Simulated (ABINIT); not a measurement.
# GaAs (F-43m): a self-consistent loop beyond G0W0, cycle by cycle

How far does self-consistency move the gap of GaAs (F-43m)?

Program: ABINIT 10.8.3. Level of theory: PBE and many-body steps on it, plane waves. Results are calculated unless marked as measured.

**The experiments to reproduce.**

- Gap 1.51 eV: band-edge emission energy from PL (direct gap at Gamma); photoluminescence, 633 nm excitation; 77 K; bulk crystal (MBE GaAs matrix around a thin InAs wetting layer on semi-insulating GaAs (100)) (“Photoluminescence of InAs/GaAs quantum dots under direct two-photon excitation”, 2020, pmc:7331710).

- Gap 1.418 ± 0.005 eV: direct gap E0 at Gamma from PR; modulated photoreflectance, low-field lineshape fit; 300 K; bulk crystal (semi-insulating GaAs(001) reference substrate) (“Evidence of valence band perturbations in GaAsN/GaAs(001): A combined variable-angle spectroscopic ellipsometry and modulated photoreflectance investigation”, 2008, arxiv:0805.2212).

- Gap 1.42 eV: fundamental direct gap E0 at Gamma, seen as sharp points in Psi and Delta; spectroscopic ellipsometry; 300 K; bulk crystal (semi-insulating GaAs (100) substrate) (“Ellipsometric study of the Electronic Structure of GaMnAs and LT-GaAs”, 2004, arxiv:cond-mat/0404304).

- Gap 1.412 ± 0.01 eV: direct gap E0 at Gamma from ellipsometry; variable-angle spectroscopic ellipsometry, parametric critical-point fit; 300 K; bulk crystal (semi-insulating GaAs(001) reference substrate with native oxide) (“Evidence of valence band perturbations in GaAsN/GaAs(001): A combined variable-angle spectroscopic ellipsometry and modulated photoreflectance investigation”, 2008, arxiv:0805.2212).

## Step 1: The starting structure

Symmetry: F-43m, No. 216, cubic system. Conventional cell: a = 5.654 Å, b = 5.654 Å, c = 5.654 Å, α = 90.00°, β = 90.00°, γ = 90.00°. Ga has 4 As at 2.45 Å nearest. Nearest to As lie 4 Ga at 2.45 Å. Farther neighbours are not listed.

Coordinates:

```cif
data_structure
_symmetry_space_group_name_H-M 'F-43m'
_symmetry_Int_Tables_number 216
_cell_length_a 5.6537
_cell_length_b 5.6537
_cell_length_c 5.6537
_cell_angle_alpha 90.000
_cell_angle_beta 90.000
_cell_angle_gamma 90.000
_cell_volume 180.72
loop_
_atom_site_label
_atom_site_type_symbol
_atom_site_symmetry_multiplicity
_atom_site_Wyckoff_symbol
_atom_site_fract_x
_atom_site_fract_y
_atom_site_fract_z
_atom_site_occupancy
Ga1 Ga 4 a 0.00000 0.00000 0.00000 1
As1 As 4 d 0.25000 0.25000 0.75000 1
```

The cell and positions come from the Crystallography Open Database and are kept as given unless a step says otherwise.

## Step 2: Empty states on the mesh, 4×4×4 mesh, 83 bands

This step: ABINIT 10.8.3; DFT, PBE, plane waves, norm-conserving pseudopotentials.

The sums over transitions need many empty states on a uniform mesh; this step solves for them.

File run.abi:

```
acell 3*1.0 Angstrom
rprim 
  0.000000000000 2.826850000000 2.826850000000
  2.826850000000 0.000000000000 2.826850000000
  2.826850000000 2.826850000000 0.000000000000
ntypat 2
znucl 31 33
natom 2
typat 1 2
xred 
  0.000000000000 0.000000000000 0.000000000000
  0.250000000000 0.250000000000 0.250000000000
pp_dirpath "pseudos"
pseudos "Ga.upf, As.upf"
ecut 45
ngkpt 4 4 4
nshiftk 1
shiftk 0 0 0
kptopt 1
chksymbreak 0
iscf -2
irdden 1
istwfk *1
nband 83
nbdbuf 6
tolwfr 1e-09
nstep 60
prtvol 0
indata_prefix "in"
outdata_prefix "out"
tmpdata_prefix "tmp"
```

Run with:

```sh
$ OMP_NUM_THREADS=1 mpirun -n 4 abinit run.abi > log
```

Numbers of over 12 decimals in the logs are rounded to 6 here.

Output:

```text
.Version 10.8.3 of ABINIT. v10.8.2 released Aug 2026.

 Symmetries : space group F-4 3 m (#216); Bravais cF (face-center cubic)
[... echo of the input left out ...]
== DATASET  1 ==================================================================
-   mpi_nproc: 4, omp_nthreads: 1 (-1 if OMP is not activated)

--- !DatasetInfo
iteration_state: {dtset: 1, }
dimensions: {natom: 2, nkpt: 8, mband: 83, nsppol: 1, nspinor: 1, nspden: 1, mpw: 4477, }
cutoff_energies: {ecut:  45.0, pawecutdg:  -1.0, }
[...]
1.79404    1.79404    1.80494    1.80494    1.91182    2.01318    2.01318    2.01318
   2.02057    2.02057    2.02057    2.10245    2.21538    2.57776    2.57776    2.57777
   2.62694    2.62700    2.67417
 prteigrs : prtvol=0 or 1, do not print more k-points.

== END DATASET(S) ==============================================================
================================================================================

 -outvars: echo values of variables after computation  --------
            nband          83
             nkpt           8
          spgroup         216
 [... the other variables as echoed above ...]

 Calculation completed.
```

Elapsed: 19 s, on 4 MPI ranks of Arm Neoverse V1, shared host; peak memory 0.32 GiB; 78 s of CPU time.

This step gave:

```
gap                                                           : 0.5078 eV
k of the valence top                                          : 0, 0, 0
k of the conduction bottom                                    : 0, 0, 0
least direct gap                                              : 0.5078 eV
k points computed                                             : 8
lowest point of the top converged band, above the valence top : 54.6171 eV
```

On this mesh the gap is 0.508 eV.

The density comes from a self-consistent run that is not shown.

## Step 3: Screening, 4×4×4 mesh, 77 bands, screening to 130.6 eV

The RPA dielectric matrix is built and inverted for each q.

This step: RPA screening on PBE, plane waves, norm-conserving pseudopotentials.

run.abi, as its differences from that of step 2:

```diff
@@ -20,10 +20,11 @@
 chksymbreak 0
-iscf -2
-irdden 1
 istwfk *1
-nband 83
-nbdbuf 6
-tolwfr 1e-09
-nstep 60
-prtvol 0
+occopt 1
+irdwfk 1
+optdriver 3
+nband 77
+ecuteps 4.8
+inclvkb 2
+awtr 1
+symchi 1
 indata_prefix "in"
```

Output:

```text
.Version 10.8.3 of ABINIT. v10.8.2 released Aug 2026.

 Symmetries : space group F-4 3 m (#216); Bravais cF (face-center cubic)
[... echo of the input left out ...]
== DATASET  1 ==================================================================
-   mpi_nproc: 4, omp_nthreads: 1 (-1 if OMP is not activated)

--- !DatasetInfo
iteration_state: {dtset: 1, }
dimensions: {natom: 2, nkpt: 8, mband: 77, nsppol: 1, nspinor: 1, nspden: 1, mpw: 4477, }
cutoff_energies: {ecut:  45.0, pawecutdg:  -1.0, }
electrons: {nelect:   4.40000000E+01, charge:   0.00000000E+00, occopt:   1.00000000E+00, tsmear:   1.00000000E-02, }

 SCREENING: Calculation of the susceptibility and dielectric matrices

 Based on a program developped by R.W. Godby, V. Olevano, G. Onida, and L. Reining.
 Incorporated in ABINIT by V. Olevano, G.-M. Rignanese, and M. Torrent.
.Using double precision arithmetic ; gwpc =  8

[... cell and pseudopotentials left out ...]
--------------------------------------------------------------------------------

 ==== K-mesh for the wavefunctions ====
 Number of points in the irreducible wedge :     8
[... list of points left out ...]
 Together with 24 symmetry operations and time-reversal symmetry
 yields    64 points in the full Brillouin Zone.

 ==== Q-mesh for the screening function ====
 Number of points in the irreducible wedge :     8
[... list of points left out ...]
 Together with 24 symmetry operations and time-reversal symmetry
 yields    64 points in the full Brillouin Zone.

 setmesh: FFT mesh size selected  =    32x   32x   32
          total number of points  =        32768

 vcoul_init : cutoff-mode = AUXILIARY_FUNCTION
 q-points for optical limit:   1
     1)      0.000010    0.000020    0.000030

- screening: taking advantage of time-reversal symmetry
- Maximum band index for partially occupied states nbvw = 22
- Remaining bands to be divided among processors   nbcw = 55
- Number of bands treated by each node ~13

 Number of electrons calculated from density =   44.0000; Expected =   44.0000
 average of density, n =  0.144317
 r_s =    1.1827
 omega_plasma =   36.6450 [eV]

 calculating chi0 at frequencies [eV] :
  1    0.000000E+00    0.000000E+00
  2    0.000000E+00    3.664498E+01

--------------------------------------------------------------------------------
  q-point number  1        q = ( 0.000000, 0.000000, 0.000000) [r.l.u.]
--------------------------------------------------------------------------------
[... chi0 elements left out ...]
 For q-point:  0.000010 0.000020 0.000030
  dielectric constant = 140.2064
  dielectric constant without local fields = 149.5493

  Average fulfillment of the sum rule on Im[epsilon] for q-point    1 :     26.04  [%]
[... wings left out ...]
  q-point number  2        q = ( 0.250000, 0.000000, 0.000000) [r.l.u.]
--------------------------------------------------------------------------------
[... chi0 elements left out ...]
  Average fulfillment of the sum rule on Im[epsilon] for q-point    2 :     31.37  [%]

 [... 6 further q-points ...]
```

Run time: 31 s. Hardware: 4 MPI ranks; peak memory 1 GiB; 2 min of CPU time.

Numbers from this step:

```
ε∞ with local fields, on this mesh, along the program's q direction : 140.2
the same without local fields                                       : 149.5
plasma frequency                                                    : 36.65 eV
plane waves in the screening matrix                                 : 169
```

Local fields lower ε∞ by 6 %. The value itself is an artefact of the mesh, where one narrow direct gap carries too much weight.

## Step 4: G0W0

The self-energy is evaluated for the states that the input lists, and the levels follow from it, in one-shot runs by the linearised quasiparticle equation.

This step: G0W0 on PBE, plane waves, norm-conserving pseudopotentials.

run.abi, as its differences from that of step 3:

```diff
@@ -23,8 +23,15 @@
 irdwfk 1
-optdriver 3
+optdriver 4
 nband 77
+gwcalctyp 0
+ecutsigx 45
+symsigma 1
+nkptgw 1
+kptgw 
+  0.0000000000 0.0000000000 0.0000000000
+bdgw 
+  20 26
 ecuteps 4.8
-inclvkb 2
-awtr 1
-symchi 1
+irdscr 1
+ppmodel 1
 indata_prefix "in"
```

Output:

```text
.Version 10.8.3 of ABINIT. v10.8.2 released Aug 2026.

 Symmetries : space group F-4 3 m (#216); Bravais cF (face-center cubic)
[... echo of the input left out ...]
== DATASET  1 ==================================================================
-   mpi_nproc: 4, omp_nthreads: 1 (-1 if OMP is not activated)

--- !DatasetInfo
iteration_state: {dtset: 1, }
dimensions: {natom: 2, nkpt: 8, mband: 77, nsppol: 1, nspinor: 1, nspden: 1, mpw: 4477, }
cutoff_energies: {ecut:  45.0, pawecutdg:  -1.0, }
electrons: {nelect:   4.40000000E+01, charge:   0.00000000E+00, occopt:   1.00000000E+00, tsmear:   1.00000000E-02, }

 SIGMA: Calculation of the GW corrections

 Based on a program developped by R.W. Godby, V. Olevano, G. Onida, and L. Reining.
 Incorporated in ABINIT by V. Olevano, G.-M. Rignanese, and M. Torrent.
.Using double precision arithmetic ; gwpc =  8

[... cell and pseudopotentials left out ...]
--------------------------------------------------------------------------------

 ==== K-mesh for the wavefunctions ====
 Number of points in the irreducible wedge :     8
[... list of points left out ...]
 Together with 24 symmetry operations and time-reversal symmetry
 yields    64 points in the full Brillouin Zone.

 ==== Q-mesh for screening function ====
 Number of points in the irreducible wedge :     8
[... list of points left out ...]
 Together with 24 symmetry operations and time-reversal symmetry
 yields    64 points in the full Brillouin Zone.

 vcoul_init : cutoff-mode = AUXILIARY_FUNCTION
 q-points for optical limit:   1
     1)      0.000010    0.000020    0.000030
 setmesh: FFT mesh size selected  =    45x   45x   45
          total number of points  =        91125

 Number of electrons calculated from density =   44.0000; Expected =   44.0000
 average of density, n =  0.144317
 r_s =    1.1827
 omega_plasma =   36.6450 [eV]

 === KS Band Gaps ===
  >>>> For spin  1
   Minimum direct gap =   0.5078 [eV], located at k-point      :   0.0000  0.0000  0.0000
   Fundamental gap    =   0.5078 [eV], Top of valence bands at :   0.0000  0.0000  0.0000
                                       Bottom of conduction at :   0.0000  0.0000  0.0000
 SIGMA fundamental parameters:
 PLASMON POLE MODEL  1
 number of plane-waves for SigmaX                 4477
 number of plane-waves for SigmaC and W            169
 number of plane-waves for wavefunctions          4477
 number of bands                                    77
 number of independent spin polarizations            1
 number of spinorial components                      1
 number of k-points in IBZ                           8
 number of q-points in IBZ                           8
 number of symmetry operations                      24
 number of k-points in BZ                           64
 number of q-points in BZ                           64
 number of frequencies for dSigma/dE                 9
 frequency step for dSigma/dE [eV]                0.25
 number of omega for Sigma on real axis              0
 max omega for Sigma on real axis  [eV]           0.00
 zcut for avoiding poles [eV]                     0.10

 EPSILON^-1 parameters (SCR file):
 dimension of the eps^-1 matrix on file            169
 dimension of the eps^-1 matrix used               169
 number of plane-waves for wavefunctions          4477
 number of bands                                    77
 number of q-points in IBZ                           8
 number of frequencies                               2
 number of real frequencies                          1
 number of imag frequencies                          1

 matrix elements of self-energy operator (all in [eV])

 Perturbative Calculation

--- !SelfEnergy_ee
iteration_state: {dtset: 1, }
kpoint     : [   0.000,    0.000,    0.000, ]
spin       : 1
KS_gap     :    0.508
QP_gap     :    1.161
Delta_QP_KS:    0.654
data: !SigmaeeData |
     Band     E0 <VxcDFT>   SigX SigC(E0)      Z dSigC/dE  Sig(E)    E-E0       E
       20   5.666 -14.357 -16.013   1.410   0.798  -0.254 -14.554  -0.197   5.470
       21   5.666 -14.357 -16.013   1.410   0.798  -0.254 -14.554  -0.197   5.470
       22   5.666 -14.357 -16.013   1.410   0.798  -0.254 -14.554  -0.197   5.470
       23   6.174 -14.700 -10.607  -3.523   0.802  -0.247 -14.243   0.457   6.631
       24   9.403 -11.528  -7.015  -4.130   0.802  -0.248 -11.221   0.307   9.710
       25   9.403 -11.528  -7.015  -4.130   0.802  -0.248 -11.221   0.307   9.710
       26   9.403 -11.528  -7.015  -4.130   0.802  -0.248 -11.221   0.307   9.710

== END DATASET(S) ==============================================================
================================================================================

 -outvars: echo values of variables after computation  --------
           etotal      0.0000000000E+00
            nband          77
             nkpt           8
          spgroup         216
 [... the other variables as echoed above ...]

 Calculation completed.
```

It took 5.5 s on 4 MPI ranks; peak memory 0.72 GiB.

Numbers from this step:

- G0W0 gap on the points computed: 1.161 eV
- starting gap on the mesh: 0.5078 eV
- k of the valence top: 0, 0, 0
- k of the conduction bottom: 0, 0, 0
- Z at the valence top: 0.798
- Z at the conduction bottom: 0.802
- least direct G0W0 gap on the computed points: 1.161 eV

The gap on the mesh goes from 0.51 eV to 1.16 eV, a correction of +0.65 eV.

## Step 5: evGW0, cycle 1

This step: evGW0 on PBE, plane waves, norm-conserving pseudopotentials.

run.abi, as its differences from that of step 4:

```diff
@@ -25,9 +25,23 @@
 nband 77
-gwcalctyp 0
+gwcalctyp 10
 ecutsigx 45
 symsigma 1
-nkptgw 1
+nkptgw 8
 kptgw 
   0.0000000000 0.0000000000 0.0000000000
+  0.2500000000 0.0000000000 0.0000000000
+  0.5000000000 0.0000000000 0.0000000000
+  0.2500000000 0.2500000000 0.0000000000
+  0.5000000000 0.2500000000 0.0000000000
+  -0.2500000000 0.2500000000 0.0000000000
+  0.5000000000 0.5000000000 0.0000000000
+  -0.2500000000 0.5000000000 0.2500000000
 bdgw 
+  20 26
+  20 26
+  20 26
+  20 26
+  20 26
+  20 26
+  20 26
   20 26
```

Output:

```text
.Version 10.8.3 of ABINIT. v10.8.2 released Aug 2026.

 Symmetries : space group F-4 3 m (#216); Bravais cF (face-center cubic)
[... echo of the input left out ...]
== DATASET  1 ==================================================================
-   mpi_nproc: 4, omp_nthreads: 1 (-1 if OMP is not activated)

--- !DatasetInfo
iteration_state: {dtset: 1, }
dimensions: {natom: 2, nkpt: 8, mband: 77, nsppol: 1, nspinor: 1, nspden: 1, mpw: 4477, }
cutoff_energies: {ecut:  45.0, pawecutdg:  -1.0, }
electrons: {nelect:   4.40000000E+01, charge:   0.00000000E+00, occopt:   1.00000000E+00, tsmear:   1.00000000E-02, }

 SIGMA: Calculation of the GW corrections

 Based on a program developped by R.W. Godby, V. Olevano, G. Onida, and L. Reining.
 Incorporated in ABINIT by V. Olevano, G.-M. Rignanese, and M. Torrent.
.Using double precision arithmetic ; gwpc =  8

[... cell and pseudopotentials left out ...]
--------------------------------------------------------------------------------

 ==== K-mesh for the wavefunctions ====
 Number of points in the irreducible wedge :     8
[... list of points left out ...]
 Together with 24 symmetry operations and time-reversal symmetry
 yields    64 points in the full Brillouin Zone.

 ==== Q-mesh for screening function ====
 Number of points in the irreducible wedge :     8
[... list of points left out ...]
 Together with 24 symmetry operations and time-reversal symmetry
 yields    64 points in the full Brillouin Zone.

 vcoul_init : cutoff-mode = AUXILIARY_FUNCTION
 q-points for optical limit:   1
     1)      0.000010    0.000020    0.000030
 setmesh: FFT mesh size selected  =    45x   45x   45
          total number of points  =        91125

 Number of electrons calculated from density =   44.0000; Expected =   44.0000
[...]
spin       : 1
KS_gap     :    4.146
QP_gap     :    4.547
Delta_QP_KS:    0.401
data: !SigmaeeData |
     Band     E_DFT   <VxcDFT>   E(N-1)  <Hhartree>   SigX  SigC[E(N-1)]    Z     dSigC/dE  Sig[E(N)]  DeltaE  E(N)_pert E(N)_diago
[...]
--- !SelfEnergy_ee
iteration_state: {dtset: 1, }
kpoint     : [  -0.250,    0.500,    0.250, ]
spin       : 1
KS_gap     :    7.962
QP_gap     :    9.005
Delta_QP_KS:    1.043
data: !SigmaeeData |
     Band     E_DFT   <VxcDFT>   E(N-1)  <Hhartree>   SigX  SigC[E(N-1)]    Z     dSigC/dE  Sig[E(N)]  DeltaE  E(N)_pert E(N)_diago
[...]
25    11.082   -11.668    11.082    22.750    -6.525    -4.738     0.793    -0.262   -11.347     0.321    11.403    11.487
       26    11.720   -10.363    11.720    22.083    -5.657    -4.547     0.801    -0.249   -10.235     0.128    11.848    11.879

 New Fermi energy :        2.235015E-01 Ha ,    6.081785E+00 eV

 === QP Band Gaps ===
  >>>> For spin  1
   Minimum direct gap =   1.3242 [eV], located at k-point      :   0.0000  0.0000  0.0000
   Fundamental gap    =   1.3242 [eV], Top of valence bands at :   0.0000  0.0000  0.0000
                                       Bottom of conduction at :   0.0000  0.0000  0.0000

 writing QP data on file : out_QPS

 Convergence of QP corrections
 >>>>> For spin  1 <<<<<
.  kptgw no:  1; Maximum DeltaE = ( -11.416  -0.000) for band index:  4
.  kptgw no:  2; Maximum DeltaE = (  -9.915  -0.000) for band index:  1
.  kptgw no:  3; Maximum DeltaE = ( -13.033   0.004) for band index:  1
[...]
.  kptgw no:  7; Maximum DeltaE = (  -0.498  -0.000) for band index:  6
.  kptgw no:  8; Maximum DeltaE = (   0.221   0.000) for band index:  4

== END DATASET(S) ==============================================================
================================================================================

 -outvars: echo values of variables after computation  --------
           etotal      0.0000000000E+00
            nband          77
             nkpt           8
          spgroup         216
 [... the other variables as echoed above ...]

 Calculation completed.
```

The job ended after 46 s (4 MPI ranks; peak memory 1.1 GiB).

This step gave:

```
quasiparticle gap on the mesh                         : 1.324 eV
gap of the density functional on the mesh             : 0.5078 eV
k of the valence top                                  : 0, 0, 0
k of the conduction bottom                            : 0, 0, 0
Z at the valence top                                  : 0.798
Z at the conduction bottom                            : 0.802
least direct quasiparticle gap on the computed points : 1.324 eV
```

Against G0W0 in ABINIT (4×4×4 mesh, 77 bands, screening to 130.6 eV, Godby-Needs plasmon pole), the gap moves by +0.163 eV. This first cycle still uses the starting levels; it takes the full correction, at all points of the mesh, and its linearised value is 1.161 eV.

(Part 1 of 3 ends here.)

[Paths, hosts, dates, memory and timing lines, banners, echoed tables and standing remarks are left out of the program output.]

[Logs are printed without paths, hosts, clocks, repeated set-up lines and the standing remarks that a program may print on its own settings, such as how far it seeks lower states.]

[Runs of the session that timed out or met a known fault of the program may be left out.]

[Hosts, paths, dates, database ids (printed as entryN), source tags and the programs' standing remarks are cut or masked in the printed files.]

[G0W0 gaps are taken among the corrected bands and points alone; a level outside them can change the order at an edge.]

[Where the unnamed code stands beside ABINIT at settings called matched, ABINIT's density can come from a denser mesh and the files from another edition; pairs whose starting gaps differed by over 0.03 eV were left out, so agreement reads better than it is.]
